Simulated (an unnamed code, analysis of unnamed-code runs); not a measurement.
# The hydrogen on a lattice site H_O in SiO2 (P3_121) at charge +1

Aim: the structure, spin and electronic states of H_O in SiO2 (P3_121) with charge +1. The model is a cell of 72 host atoms with 1 O taken out and 1 H put in.

Method: plane-wave PAW DFT, r2SCAN; relaxation and single points of a defect supercell at fixed charge in a uniform background, in the unnamed code.

### 1. The starting structure

The cell holds 72 atoms: 24 Si, 47 O and 1 H. Its edges and angles: a = 9.839 Å, b = 9.839 Å, c = 10.832 Å, α = 90.0°, β = 90.0°, γ = 120.0°. It derives from SiO2 (space group P3_121). Nearest the centre at fractional (0.293, 0.428, 0.559): H18 at 0.00 Å, Si12 at 1.61 Å, Si28 at 1.62 Å, O31 at 2.62 Å, O13 at 2.62 Å, O6 at 2.62 Å, O32 at 2.64 Å, O7 at 2.65 Å. The cell carries charge +1.

Coordinates:

```xyz
72
Lattice="9.8393 0.0000 0.0000 -4.9197 8.5211 0.0000 0.0000 0.0000 10.8322" Properties=species:S:1:pos:R:3 pbc="T T T"
Si    2.3069    0.0000    1.8054
Si   -1.1534    1.9978    3.6107
Si    1.3064    2.2628    0.0000
O     1.3703    1.1466    1.1673
O     3.2415    0.6135    2.9726
O     2.7676    2.5005    4.7780
O     0.3078    1.7601    4.2488
O    -1.0895    3.1140    2.4434
O     0.7817    3.6471    0.6381
Si    2.3069    0.0000    7.2214
Si   -1.1534    1.9978    9.0268
Si    1.3064    2.2628    5.4161
O     1.3703    1.1466    6.5834
O     3.2415    0.6135    8.3887
O     2.7676    2.5005   10.1941
O     0.3078    1.7601    9.6649
O    -1.0895    3.1140    7.8595
H     0.7817    3.6471    6.0542
Si   -0.1530    4.2605    1.8054
Si   -3.6133    6.2583    3.6107
Si   -1.1534    6.5233    0.0000
O    -1.0895    5.4071    1.1673
O     0.7817    4.8740    2.9726
O     0.3078    6.7610    4.7780
O    -2.1520    6.0206    4.2488
O    -3.5493    7.3745    2.4434
O    -1.6782    7.9076    0.6381
Si   -0.1530    4.2605    7.2214
Si   -3.6133    6.2583    9.0268
Si   -1.1534    6.5233    5.4161
O    -1.0895    5.4071    6.5834
O     0.7817    4.8740    8.3887
O     0.3078    6.7610   10.1941
O    -2.1520    6.0206    9.6649
O    -3.5493    7.3745    7.8595
O    -1.6782    7.9076    6.0542
Si    7.2265    0.0000    1.8054
Si    3.7662    1.9978    3.6107
Si    6.2261    2.2628    0.0000
O     6.2900    1.1466    1.1673
O     8.1612    0.6135    2.9726
O     7.6873    2.5005    4.7780
O     5.2275    1.7601    4.2488
O     3.8302    3.1140    2.4434
O     5.7013    3.6471    0.6381
Si    7.2265    0.0000    7.2214
Si    3.7662    1.9978    9.0268
Si    6.2261    2.2628    5.4161
O     6.2900    1.1466    6.5834
O     8.1612    0.6135    8.3887
O     7.6873    2.5005   10.1941
O     5.2275    1.7601    9.6649
O     3.8302    3.1140    7.8595
O     5.7013    3.6471    6.0542
Si    4.7667    4.2605    1.8054
Si    1.3064    6.2583    3.6107
Si    3.7662    6.5233    0.0000
O     3.8302    5.4071    1.1673
O     5.7013    4.8740    2.9726
O     5.2275    6.7610    4.7780
O     2.7676    6.0206    4.2488
O     1.3703    7.3745    2.4434
O     3.2415    7.9076    0.6381
Si    4.7667    4.2605    7.2214
Si    1.3064    6.2583    9.0268
Si    3.7662    6.5233    5.4161
O     3.8302    5.4071    6.5834
O     5.7013    4.8740    8.3887
O     5.2275    6.7610   10.1941
O     2.7676    6.0206    9.6649
O     1.3703    7.3745    7.8595
O     3.2415    7.9076    6.0542
```

Known beforehand: the electronic dielectric constant, (2.48, 2.48, 2.52), and the static one, (4.62, 4.62, 4.84), from a response run on this crystal (DFPT, PBEsol) at that run's own cell.

The cell's shortest repeat is 9.8 Å.

### 2. Geometry, r2SCAN

Each atom starts 0.05 Å or so off its site in a random direction. Forces are taken at the zone centre alone. The cell holds 1 electron fewer than the neutral one, with a uniform background that keeps it neutral on the whole.

qp1.relax_smeared/input.yaml reads:

```yaml
crystal:
  lattice:
    - [4.91965392, 0.0, 0.0]
    - [-2.45982696, 4.26054527, 0.0]
    - [0.0, 0.0, 5.41608024]
  atoms:
    - { symbol: Si, position: [0.46890529, 0.0, 0.33333333] }
    - { symbol: Si, position: [0.0, 0.46890529, 0.66666667] }
    - { symbol: Si, position: [0.53109471, 0.53109471, 0.0] }
    - { symbol: O, position: [0.41310457, 0.26911932, 0.21551993] }
    - { symbol: O, position: [0.73088068, 0.14398524, 0.54885326] }
    - { symbol: O, position: [0.85601476, 0.58689543, 0.8821866] }
    - { symbol: O, position: [0.26911932, 0.41310457, 0.78448007] }
    - { symbol: O, position: [0.14398524, 0.73088068, 0.45114674] }
    - { symbol: O, position: [0.58689543, 0.85601476, 0.1178134] }
  supercell: [2, 2, 2]
  defects: [{ substitution: { at: 17, symbol: H } }]
total_charge: 1
basis:
  ecutwfc: 500
  xc_grid: 2
hamiltonian:
  xc: r2scan
kpoints:
  mp_grid: { grid: [1, 1, 1] }
scf:
  occupations: { method: fermi_dirac, width: 0.01 }
  max_iter: 100
output:
  forces: true
  charged_corrections: { epsilon: [2.48, 2.48, 2.52], static_epsilon: [4.62, 4.62, 4.84] }
relax:
  f_tol: 0.01
  max_steps: 80
  random_displacement: { amplitude: 0.05, seed: 8349 }
checkpoint:
  write: "../qp1.relax_smeared.run"
  compress: false
  write_wavefunctions: true
  write_every: 100000
```

On the command line:

```
$ dft run input.yaml --threads 4 --pin off --max-ram 14131MiB --backend cpu --events-out ev --progress --plain --runs-dir out
```

Numbers of over 12 decimals in the logs are rounded to 6 here.

Output:

```text
[... repeated set-up lines and file paths are left out, and long positions are rounded to six places ...]
Engine: dft, aarch64-unknown-linux-gnu
Pseudopotentials: kind: paw
Pseudopotential: Si, paw, valence charge 4, recommended cutoff 500 eV (meta_gga), Si.paw
Pseudopotential: O, paw, valence charge 6, recommended cutoff 500 eV (meta_gga), O.paw
Pseudopotential: H, paw, valence charge 1, recommended cutoff 500 eV (meta_gga), H.paw
Functional definition: r2SCAN
  parameter k0 = 0.174
  parameter k1 = 0.065
  parameter a1 = 4.9479
  exchange = r2scan_x(k0 = k0, k1 = k1, a1 = a1)
  correlation = r2scan_c
Crystal: 72 atoms, lattice volume = 908.186 Å³
Basis set: ecut = 500 eV, 23025 PW (Γ), exchange–correlation on 144×144×160 points (8 copies of the dense FFT grid, shifted against one another)
Bands: 261, of which v1, the nominal top of the filled ones, is band 189 counted from 1 (188 counted from 0)
Symmetry: 1 space group operations
k-points: 1
Non-local potential: Si, projectors of the file, l = 0: 2, l = 1: 2, l = 2: 2
Non-local potential: O, projectors of the file, l = 0: 2, l = 1: 2, l = 2: 1
Non-local potential: H, projectors of the file, l = 0: 2, l = 1: 1
PAW form: soft (Blöchl's): semilocal exchange-correlation on the pseudo side does not see the compensation charge
PAW frozen core: Si, regenerated for the run's functional (the file was generated under x = pbe(κ = 0.804, μ = 0.219515), c = pbe(β = 0.066725))
PAW frozen core: O, regenerated for the run's functional (the file was generated under x = pbe(κ = 0.804, μ = 0.219515), c = pbe(β = 0.066725))
PAW one-centre angular grid: Si, 302 points (default); XC on 160 Gauss nodes
PAW one-centre angular grid: O, 302 points (default); XC on 160 Gauss nodes
PAW one-centre angular grid: H, 302 points (default); XC on 160 Gauss nodes
Initial density: superposition of atomic densities (neutral atoms scaled as one to the charged cell's electrons: chi_scale 0, normalization atom), corrected by the library's trained network
Initial wavefunctions: pseudopotential atomic-orbital guess
Functional: x = r2scan, c = r2scan; τ floored in thin density (d = 2e-4 eV/Å³)
SCF iter   1: F=—  HF=-42166.608997 eV  |F-HF|=—  |Δ(HF+E_count)|=         —  Δρ=1.15e-2  dr2=1.61e0  dr2_τ=6.53e0  ethr=1.77e-3  ⟨swp⟩=6.0  Hψ=1169  notcnv=0  defer=39
preconditioner: auto → Resta (q_TF=auto, 2.357 Å⁻¹)  ε∞=2.8  [insulator: Δε(μ)=4.734 eV  Ē_g=17.996 eV  σ=0.010 eV  W_gap=1.00  n_scr=212 (ndim 8)  ℏωp=24.0 eV  f_vac=0.108  D(μ)=0.00/eV (n_scr^D=0)  ε∞_Penn≈2.8]
SCF iter   2: F=—  HF=-42168.195686 eV  |F-HF|=—  |Δ(HF+E_count)|=    1.59e0  Δρ=5.48e-3  dr2=2.74e-1  dr2_τ=2.73e-2  ethr=4.25e-4  ⟨swp⟩=3.0  Hψ=488  notcnv=0  defer=68
SCF iter   3: F=—  HF=-42168.143403 eV  |F-HF|=—  |Δ(HF+E_count)|=   5.23e-2  Δρ=1.85e-3  dr2=3.49e-2  dr2_τ=2.37e-3  ethr=7.24e-5  ⟨swp⟩=3.0  Hψ=342  notcnv=0  defer=68
SCF iter   4: F=—  HF=-42168.136698 eV  |F-HF|=—  |Δ(HF+E_count)|=   6.70e-3  Δρ=4.42e-4  dr2=1.47e-3  dr2_τ=1.36e-4  ethr=9.24e-6  ⟨swp⟩=3.0  Hψ=389  notcnv=0  defer=68
SCF iter   5: F=—  HF=-42168.138151 eV  |F-HF|=—  |Δ(HF+E_count)|=   1.45e-3  Δρ=2.84e-4  dr2=5.41e-4  dr2_τ=7.65e-5  ethr=3.90e-7  ⟨swp⟩=2.0  Hψ=494  notcnv=0  defer=68
SCF iter   6: F=—  HF=-42168.138056 eV  |F-HF|=—  |Δ(HF+E_count)|=   9.48e-5  Δρ=5.35e-5  dr2=2.12e-5  dr2_τ=2.66e-6  ethr=1.43e-7  ⟨swp⟩=2.0  Hψ=382  notcnv=0  defer=68
SCF iter   7: F=—  HF=-42168.138065 eV  |F-HF|=—  |Δ(HF+E_count)|=   8.63e-6  Δρ=1.92e-5  dr2=2.89e-6  dr2_τ=2.75e-7  ethr=6.61e-10  ⟨swp⟩=5.0  Hψ=931  notcnv=0
SCF iter   8: F=-42168.138065 eV  HF=-42168.138065 eV  |F-HF|=1.83e-7  |Δ(HF+E_count)|=   2.62e-7  Δρ=7.28e-6  dr2=3.89e-7  dr2_τ=5.07e-8  ethr=6.61e-10  ⟨swp⟩=4.0  Hψ=755  notcnv=0
SCF 1 converged in 8 iterations: F = -42168.138065 eV  dr2 = 3.89e-7
  greatest PAW one-centre occupation: 0.876 electrons in one spin orbital (limit 2), on the O atom at site 6 (counted from 0), in its partial waves of l = 0
relax step   1: F+E_penalty+E_count = -42168.13806519 eV  Δ(F+E_penalty+E_count) = +0.000e0 eV  max|allowed force component| = 4.530e0 eV/Å  Δτ_max = 0.0000 Å  (8 SCF iters, dr2 threshold 2.50e-6 eV, accepted)
[... the SCF cycles and remarks between the steps are left out from here to the last step ...]
relax step   2: F+E_penalty+E_count = -42170.20116934 eV  Δ(F+E_penalty+E_count) = -2.063e0 eV  max|allowed force component| = 2.901e0 eV/Å  Δτ_max = 0.0635 Å  (6 SCF iters, dr2 threshold 1.00e-4 eV, accepted)
relax step   3: F+E_penalty+E_count = -42171.57937074 eV  Δ(F+E_penalty+E_count) = -1.378e0 eV  max|allowed force component| = 4.357e-1 eV/Å  Δτ_max = 0.1489 Å  (6 SCF iters, dr2 threshold 1.00e-4 eV, accepted)
relax step   4: F+E_penalty+E_count = -42171.61435406 eV  Δ(F+E_penalty+E_count) = -3.498e-2 eV  max|allowed force component| = 2.110e-1 eV/Å  Δτ_max = 0.0870 Å  (6 SCF iters, dr2 threshold 1.19e-5 eV, accepted)
relax step   5: F+E_penalty+E_count = -42171.62087890 eV  Δ(F+E_penalty+E_count) = -6.525e-3 eV  max|allowed force component| = 1.292e-1 eV/Å  Δτ_max = 0.0392 Å  (6 SCF iters, dr2 threshold 2.78e-6 eV, accepted)
relax step   6: F+E_penalty+E_count = -42171.62152147 eV  Δ(F+E_penalty+E_count) = -6.426e-4 eV  max|allowed force component| = 1.005e-1 eV/Å  Δτ_max = 0.0400 Å  (6 SCF iters, dr2 threshold 3.91e-6 eV, accepted)
relax step   7: F+E_penalty+E_count = -42171.62369939 eV  Δ(F+E_penalty+E_count) = -2.178e-3 eV  max|allowed force component| = 1.373e-2 eV/Å  Δτ_max = 0.0245 Å  (6 SCF iters, dr2 threshold 3.78e-6 eV, accepted)
SCF iter   1: F=—  HF=-42171.622691 eV  |F-HF|=—  |Δ(HF+E_count)|=         —  Δρ=1.40e-4  dr2=1.16e-4  dr2_τ=1.43e-3  ethr=2.95e-7  ⟨swp⟩=6.0  Hψ=729  notcnv=0  defer=68
SCF iter   2: F=—  HF=-42171.622744 eV  |F-HF|=—  |Δ(HF+E_count)|=   5.25e-5  Δρ=8.18e-5  dr2=4.21e-5  dr2_τ=1.86e-6  ethr=3.06e-8  ⟨swp⟩=2.0  Hψ=494  notcnv=0  defer=68
SCF iter   3: F=—  HF=-42171.623766 eV  |F-HF|=—  |Δ(HF+E_count)|=   1.02e-3  Δρ=2.56e-5  dr2=3.60e-6  dr2_τ=6.61e-7  ethr=1.11e-8  ⟨swp⟩=2.0  Hψ=381  notcnv=0  defer=68
SCF iter   4: F=—  HF=-42171.623766 eV  |F-HF|=—  |Δ(HF+E_count)|=   2.35e-7  Δρ=1.13e-5  dr2=5.66e-7  dr2_τ=5.53e-8  ethr=9.52e-10  ⟨swp⟩=2.0  Hψ=333  notcnv=0  defer=68
SCF iter   5: F=—  HF=-42171.623766 eV  |F-HF|=—  |Δ(HF+E_count)|=   1.85e-7  Δρ=4.71e-6  dr2=1.57e-7  dr2_τ=2.36e-8  ethr=2.65e-11  ⟨swp⟩=5.0  Hψ=878  notcnv=0
SCF iter   6: F=-42171.623766 eV  HF=-42171.623766 eV  |F-HF|=5.16e-9  |Δ(HF+E_count)|=   3.91e-8  Δρ=1.25e-6  dr2=1.04e-8  dr2_τ=5.69e-10  ethr=2.65e-11  ⟨swp⟩=4.0  Hψ=779  notcnv=0
SCF 8 converged in 6 iterations: F = -42171.623766 eV  dr2 = 1.04e-8
relax step   8: F+E_penalty+E_count = -42171.62376569 eV  Δ(F+E_penalty+E_count) = -6.630e-5 eV  max|allowed force component| = 8.145e-3 eV/Å  Δτ_max = 0.0021 Å  (6 SCF iters, accepted)
NSCF: frozen V_eff on 1 k-points
the band table was solved once a step of the walk had ended and its energy, with any forces and stress, was formed, with the checks that follow a solve (1196 applications of the Hamiltonian). They found nothing against the state; [...]
iter 1 solved again at ethr=2.75e-12 eV; its pass at ethr=3.10e-3 eV (dr2=1.04e-8 eV) is discarded
SCF iter   1: F=—  HF=-42171.623766 eV  |F-HF|=—  |Δ(HF+E_count)|=         —  Δρ=1.25e-6  dr2=1.04e-8  dr2_τ=5.66e-10  ethr=2.75e-12  ⟨swp⟩=2.0  Hψ=912  notcnv=0
SCF iter   2: F=-42171.623766 eV  HF=-42171.623766 eV  |F-HF|=1.02e-9  |Δ(HF+E_count)|=   2.27e-9  Δρ=5.52e-7  dr2=2.38e-9  dr2_τ=3.63e-11  ethr=2.74e-12  ⟨swp⟩=3.0  Hψ=559  notcnv=0
SCF 9 converged in 2 iterations: F = -42171.623766 eV  dr2 = 2.38e-9
NSCF: frozen V_eff on 1 k-points
the band table was solved once a step of the walk had ended and its energy, with any forces and stress, was formed, with the checks that follow a solve (882 applications of the Hamiltonian). They found nothing against the state; [...]
SCF converged after 2 iterations
Free energy (F): -42171.623766 eV
Harris-Foulkes:  -42171.623766 eV  (|F-HF|=1.02e-9)
Internal energy: -42171.623766 eV  (E = F + TS)
E sigma→0 (E₀):  -42171.623766 eV
Fermi energy:    4.654019 eV
--- Per-component energies (eV) ---
  E_band       = -1925.866641
  E_kinetic    = 9540.252740
  E_local      = -23428.082598  (includes V_loc(G=0)·N_el)
  E_nonlocal   = 2782.976719
  E_hartree    = 8452.355457
  E_xc         = -4728.309987
  E_vxc        = -6248.966275  (∫ρ·V_xc dr)
  E_paw        = -20042.636745  (= ΣΔE_a)
  E_vpaw       = -1868.844051  (= ΣTr[D̂ρ^β])
  E_aug_tail   = 0.049536  (compensation charges beyond the density's cutoff)
  E_vtau       = 392.036454  (kinetic-family band-sum trace: ∫τ·v_τ [+ j·A + Jᵃ·Aᵃ] dr)
  E_ewald      = -14744.893273
  E_core_change = -3.335615  (= ΣΔE_core)
  E_smearing   = -0.000000  (= −TS)
  E_closure    = 0.000000  (closes the sum)
  E_deformation_potential = 11.810053  (in the stress; not in F)
  Σ components = -42171.623766   (vs F -42171.623766, Δ=0.00e0)
--- Forces (eV/Å), atoms counted from 1 ---
  atom   1  Si    -0.00037449    -0.00234196    -0.00021054
  atom   2  Si     0.00098648    -0.00243727    -0.00088791
  [... 3 atoms left out ...]
  atom   6  O      0.00443540     0.00209680    -0.00444676
  atom   7  O     -0.00417859     0.00154169     0.00012041
  [... 4 atoms left out ...]
  atom  12  Si    -0.00165261     0.00456641     0.00201396
  atom  13  O     -0.00025491    -0.00546249    -0.00199854
  [... 3 atoms left out ...]
  atom  17  O     -0.00096859     0.00060435     0.00010193
  atom  18  H     -0.00044102    -0.00098752     0.00230358
  [... 4 atoms left out ...]
  atom  23  O      0.00183730     0.00071959    -0.00142502
  [... 4 atoms left out ...]
  atom  28  Si     0.00816304    -0.00085022    -0.00149601
  [... 2 atoms left out ...]
  atom  31  O     -0.00381654     0.00093098    -0.00587984
  atom  32  O     -0.00131049     0.00360060     0.00227319
  [... 40 atoms left out ...]
  max |Σ_I F_I| component: 1.34e-3 eV/Å
--- Charged-cell corrections in eV (Makov–Payne, q = +1.000 e, ε = [4.620, 4.620, 4.840]) ---
  F (periodic)     = -42171.623766  (uncorrected; the corrections below are reported, never added to it)
  E_corr1          = +0.449980  (monopole, q²α_M/2ε̄L, of the cell on which ε is isotropic)
  F Makov-Payne    = -42171.173786  (F + E_corr1; no measured alignment; for a localised charge, not one spread in a band: unchecked)
  no potential alignment in this run, which stands beside a crystal: run the host's input off dft write-host-input, and read the two finished runs by dft place-levels (neither reads a slab, a wire or a sheet, whose cell leaves a vacuum)
--- Band table (eV) ---
  k-point 0: bands = ["-18.4373", "-18.2108", "-17.9909", "-17.9371", [... 253 left out ...] "14.7853", "14.8051", "14.8842", "14.9043"]
--- Relaxed structure (8 steps of the walk, 8 accepted, 0 SCFs on fresh bases) ---
  F+E_penalty+E_count = -42171.62376569 eV   max|allowed force component| = 8.145e-3 eV/Å
  atoms:
    - { symbol: Si, position: [0.232834, -0.001025, 0.166399] }
    - { symbol: Si, position: [-0.004478, 0.239734, 0.333212] }
    [... 3 atoms left out ...]
    - { symbol: O, position: [0.428046, 0.300918, 0.439773] }
    - { symbol: O, position: [0.131199, 0.217571, 0.400672] }
    [... 4 atoms left out ...]
    - { symbol: Si, position: [0.262940, 0.253931, 0.499395] }
    - { symbol: O, position: [0.210210, 0.132951, 0.610286] }
    [... 3 atoms left out ...]
    - { symbol: O, position: [0.074127, 0.356624, 0.721240] }
    - { symbol: H, position: [0.292516, 0.413352, 0.569828] }
    [... 4 atoms left out ...]
    - { symbol: O, position: [0.365869, 0.573748, 0.275908] }
    [... 4 atoms left out ...]
    - { symbol: Si, position: [0.233429, 0.499431, 0.673772] }
    [... 2 atoms left out ...]
    - { symbol: O, position: [0.213619, 0.620333, 0.591501] }
    - { symbol: O, position: [0.372529, 0.569445, 0.770872] }
    [... 40 atoms left out ...]
```

It took 96 s on 4 threads of Arm Neoverse V1, shared host; peak memory 1.4 GiB; 6 min of CPU time.

Step by step:

```csv
step,energy less that of the first step (eV),largest force component (eV/Å)
1,0.0000,4.5302
2,-2.0631,2.9007
3,-3.4413,0.4357
4,-3.4763,0.2110
5,-3.4828,0.1292
6,-3.4835,0.1005
7,-3.4856,0.0137
8,-3.4857,0.0081
```

The atoms that moved most (Å, from the sites as typed, ahead of the random displacement, the mean shift of all atoms taken out):

```csv
atom,dx,dy,dz,length
O31,0.136,-0.125,-0.178,0.256
H18,0.060,-0.129,0.117,0.184
O7,-0.091,0.090,0.090,0.156
O17,0.061,-0.079,-0.049,0.111
O36,0.011,-0.085,0.068,0.109
Si12,0.028,-0.103,-0.008,0.107
O24,0.008,0.072,-0.060,0.095
O32,0.079,-0.025,-0.040,0.092
```

The largest force component ends at 0.0081 eV/Å, within the tolerance of 0.01 eV/Å. The energy fell by 3.49 eV, counted from the randomly displaced start.

Neighbours of H18 at the end:

```csv
atom,distance (Å)
Si12,1.634
Si28,1.678
O13,2.495
O31,2.527
O17,2.534
O6,2.542
O32,2.552
O7,2.555
```

(Part 1 of 2 ends here.)

[Logs are printed without paths, hosts, clocks, repeated set-up lines and the standing remarks that a program may print on its own settings, such as how far it seeks lower states.]

[Hosts, paths, dates, database ids (printed as entryN), source tags and the programs' standing remarks are cut or masked in the printed files.]

[A defect's name tells the site on which it was built; relaxed atoms can leave that site.]

[For some hosts the program warned that the k-mesh of the response run may be too coarse for force constants and the static dielectric constant; such warnings are not shown here.]
